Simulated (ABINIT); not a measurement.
# Li2HN (R3m): G0W0 in ABINIT against the wavefunction cutoff in GW, part 2 of 2

How does the gap of Li2HN (R3m) converge in the wavefunction cutoff in GW?

ABINIT 10.8.3; PBEsol and many-body steps on it, plane waves. Known limits of the many-body steps: not at the basis limit; coarse k mesh.

So far. Step 2 (Screening, 4×4×4 mesh, 25 bands, screening to 106.1 eV): Local fields lower ε∞ by 12 %. On a Γ-centred mesh this coarse the value itself is usually too large, while a short band sum pulls it down. Step 5 (18 Ha): The gap on the mesh goes from 2.41 eV to 3.88 eV, a correction of +1.47 eV.

### Step 7. 27 Ha

This step: G0W0 on PBEsol, plane waves, norm-conserving pseudopotentials.

run.abi reads:

```
acell 3*1.0 Angstrom
rprim 
  1.801550854310 1.040125870694 3.032341226900
  -1.801550854310 1.040125870694 3.032341226900
  0.000000000000 -2.080251741389 3.032341226900
ntypat 3
znucl 3 1 7
natom 4
typat 1 1 2 3
xred 
  0.282210000000 0.282210000000 0.282210000000
  0.747246000000 0.747246000000 0.747246000000
  0.088517000000 0.088517000000 0.088517000000
  0.975026000000 0.975026000000 0.975026000000
pp_dirpath "pseudos"
pseudos "Li.upf, H.upf, N.upf"
ecut 36
ngkpt 4 4 4
nshiftk 1
shiftk 0 0 0
kptopt 1
chksymbreak 0
istwfk *1
occopt 1
irdwfk 1
optdriver 4
nband 25
gwcalctyp 0
ecutsigx 27
symsigma 1
nkptgw 1
kptgw 
  0.0000000000 0.0000000000 0.0000000000
bdgw 
  5 8
ecuteps 3.9
irdscr 1
ppmodel 1
ecutwfn 27
indata_prefix "in"
outdata_prefix "out"
tmpdata_prefix "tmp"
```

On the command line:

```console
OMP_NUM_THREADS=1 mpirun -n 4 abinit run.abi > log
```

The log of the run:

```text
.Version 10.8.3 of ABINIT. v10.8.2 released Aug 2026.

 Symmetries : space group R3 m (#160); Bravais hR (rhombohedral)
[... echo of the input left out ...]
== DATASET  1 ==================================================================
-   mpi_nproc: 4, omp_nthreads: 1 (-1 if OMP is not activated)

--- !DatasetInfo
iteration_state: {dtset: 1, }
dimensions: {natom: 4, nkpt: 13, mband: 25, nsppol: 1, nspinor: 1, nspden: 1, mpw: 1564, }
cutoff_energies: {ecut:  27.0, pawecutdg:  -1.0, }
[...]
6   1.344 -15.945 -19.977   3.534   0.774  -0.291 -16.331  -0.386   0.958
        7   3.753 -10.247  -5.811  -3.104   0.820  -0.219  -9.154   1.093   4.846
        8   8.129  -9.330  -4.077  -3.466   0.827  -0.210  -7.854   1.476   9.605

== END DATASET(S) ==============================================================
================================================================================

 -outvars: echo values of variables after computation  --------
           etotal      0.0000000000E+00
            nband          25
             nkpt          13
          spgroup         160
 [... the other variables as echoed above ...]

 Calculation completed.
```

Run time: 2.2 s. Hardware: 4 MPI ranks of Arm Neoverse V1, shared host; peak memory 0.11 GiB; 8.4 s of CPU time.

This step gave:

```yaml
g0w0_gap_on_the_points_computed: 3.888 eV
starting_gap_on_the_mesh: 2.408 eV
k_of_the_valence_top: 0, 0, 0
k_of_the_conduction_bottom: 0, 0, 0
least_direct_g0w0_gap_on_the_computed_points: 3.888 eV
```

Against the run before, the gap moves by +0.010 eV.

### Step 8. Screening, 4×4×4 mesh, 25 bands, screening to 106.1 eV

This step: RPA screening on PBEsol, plane waves, norm-conserving pseudopotentials.

Edit run.abi of step 7 so:

```diff
@@ -25,16 +25,8 @@
 irdwfk 1
-optdriver 4
+optdriver 3
 nband 25
-gwcalctyp 0
-ecutsigx 27
-symsigma 1
-nkptgw 1
-kptgw 
-  0.0000000000 0.0000000000 0.0000000000
-bdgw 
-  5 8
 ecuteps 3.9
-irdscr 1
-ppmodel 1
-ecutwfn 27
+inclvkb 2
+awtr 1
+symchi 1
 indata_prefix "in"
```

The log of the run:

```text
.Version 10.8.3 of ABINIT. v10.8.2 released Aug 2026.

 Symmetries : space group R3 m (#160); Bravais hR (rhombohedral)
[... echo of the input left out ...]
== DATASET  1 ==================================================================
-   mpi_nproc: 4, omp_nthreads: 1 (-1 if OMP is not activated)

--- !DatasetInfo
iteration_state: {dtset: 1, }
dimensions: {natom: 4, nkpt: 13, mband: 25, nsppol: 1, nspinor: 1, nspden: 1, mpw: 2393, }
cutoff_energies: {ecut:  36.0, pawecutdg:  -1.0, }
[...]
--------------------------------------------------------------------------------
[... chi0 elements left out ...]
 For q-point:  0.000010 0.000020 0.000030
  dielectric constant =   3.6227
  dielectric constant without local fields =   4.1214

  Average fulfillment of the sum rule on Im[epsilon] for q-point    1 :     35.04  [%]
[... wings left out ...]
  q-point number  2        q = ( 0.250000, 0.000000, 0.000000) [r.l.u.]
--------------------------------------------------------------------------------
[... chi0 elements left out ...]
  Average fulfillment of the sum rule on Im[epsilon] for q-point    2 :     57.25  [%]

 [... 11 further q-points ...]
```

Run time: 4.9 s. Hardware: 4 MPI ranks; peak memory 0.42 GiB.

Numbers from this step:

```yaml
eps_infinity_with_local_fields_on_this_mesh_along_the_program_s_q_direction: 3.623
the_same_without_local_fields: 4.121
plasma_frequency: 22.03 eV
plane_waves_in_the_screening_matrix: 71
```

### Step 9. 36 Ha

This step: G0W0 on PBEsol, plane waves, norm-conserving pseudopotentials.

Edit run.abi of step 8 so:

```diff
@@ -25,8 +25,15 @@
 irdwfk 1
-optdriver 3
+optdriver 4
 nband 25
+gwcalctyp 0
+ecutsigx 36
+symsigma 1
+nkptgw 1
+kptgw 
+  0.0000000000 0.0000000000 0.0000000000
+bdgw 
+  5 8
 ecuteps 3.9
-inclvkb 2
-awtr 1
-symchi 1
+irdscr 1
+ppmodel 1
 indata_prefix "in"
```

The log of the run:

```text
.Version 10.8.3 of ABINIT. v10.8.2 released Aug 2026.

 Symmetries : space group R3 m (#160); Bravais hR (rhombohedral)
[... echo of the input left out ...]
== DATASET  1 ==================================================================
-   mpi_nproc: 4, omp_nthreads: 1 (-1 if OMP is not activated)

--- !DatasetInfo
iteration_state: {dtset: 1, }
dimensions: {natom: 4, nkpt: 13, mband: 25, nsppol: 1, nspinor: 1, nspden: 1, mpw: 2393, }
cutoff_energies: {ecut:  36.0, pawecutdg:  -1.0, }
[...]
6   1.344 -15.942 -19.982   3.534   0.774  -0.291 -16.334  -0.392   0.952
        7   3.753 -10.253  -5.816  -3.104   0.820  -0.219  -9.159   1.094   4.846
        8   8.129  -9.332  -4.079  -3.468   0.827  -0.210  -7.857   1.475   9.603

== END DATASET(S) ==============================================================
================================================================================

 -outvars: echo values of variables after computation  --------
           etotal      0.0000000000E+00
            nband          25
             nkpt          13
          spgroup         160
 [... the other variables as echoed above ...]

 Calculation completed.
```

The job ended after 2.4 s (4 MPI ranks; peak memory 0.13 GiB).

Numbers from this step:

| Quantity | Value |
| --- | --- |
| G0W0 gap on the points computed | 3.894 eV |
| starting gap on the mesh | 2.408 eV |
| k of the valence top | 0, 0, 0 |
| k of the conduction bottom | 0, 0, 0 |
| least direct G0W0 gap on the computed points | 3.894 eV |

Against the run before, the gap moves by +0.006 eV.

### Step 10. Side by side

Times are wall times on 4 MPI ranks of Arm Neoverse V1, shared host, good to a factor of about two. A run's time includes the screening step that it read.

| run | mesh | bands | screening cutoff (eV) | DFT gap (eV) | gap on the mesh (eV) | direct (eV) | ε∞ used | time |
| --- | --- | --- | --- | --- | --- | --- | --- | --- |
| 10.8 Ha | 4×4×4 | 25 | 106.1 | 2.408 | 3.812 | 3.812 | 3.75 | 5.5 s |
| 18 Ha | 4×4×4 | 25 | 106.1 | 2.408 | 3.878 | 3.878 | 3.65 | 5.3 s |
| 27 Ha | 4×4×4 | 25 | 106.1 | 2.408 | 3.888 | 3.888 | 3.63 | 7.6 s |
| 36 Ha | 4×4×4 | 25 | 106.1 | 2.408 | 3.894 | 3.894 | 3.62 | 7.3 s |

### Step 11. Results

* 10.8 Ha: 3.812 eV
* 18 Ha: 3.878 eV
* 27 Ha: 3.888 eV
* 36 Ha: 3.894 eV
* known limits: not at the basis limit; coarse k mesh

What this shows: The setting moved: wavefunction cutoff in GW. From 10.8 Ha to 36 Ha the gap moves by +0.08 eV. It holds to 0.03 eV from 18 Ha on. Bands and screening cutoff are coupled, so a series along one setting does not show full convergence. The exchange cutoff follows the wavefunction cutoff here. Bands and cutoff are finite, so the gap is not at the basis limit. The miss can reach some tenths of an eV and take either sign; the mesh is an error of its own. In the G0W0 runs levels were corrected at 1 k point alone, so a gap called «on the mesh» is the least over those, and an edge elsewhere would be missed. The 4×4×4 mesh is coarse for this cell, which bears on the long-range parts of exchange and screening.

[Paths, hosts, dates, memory and timing lines, banners, echoed tables and standing remarks are left out of the program output.]

[Logs are printed without paths, hosts, clocks, repeated set-up lines and the standing remarks that a program may print on its own settings, such as how far it seeks lower states.]

[Runs of the session that timed out or met a known fault of the program may be left out.]

[Hosts, paths, dates, database ids (printed as entryN), source tags and the programs' standing remarks are cut or masked in the printed files.]

[G0W0 gaps are taken among the corrected bands and points alone; a level outside them can change the order at an edge.]

[Where the unnamed code stands beside ABINIT at settings called matched, ABINIT's density can come from a denser mesh and the files from another edition; pairs whose starting gaps differed by over 0.03 eV were left out, so agreement reads better than it is.]
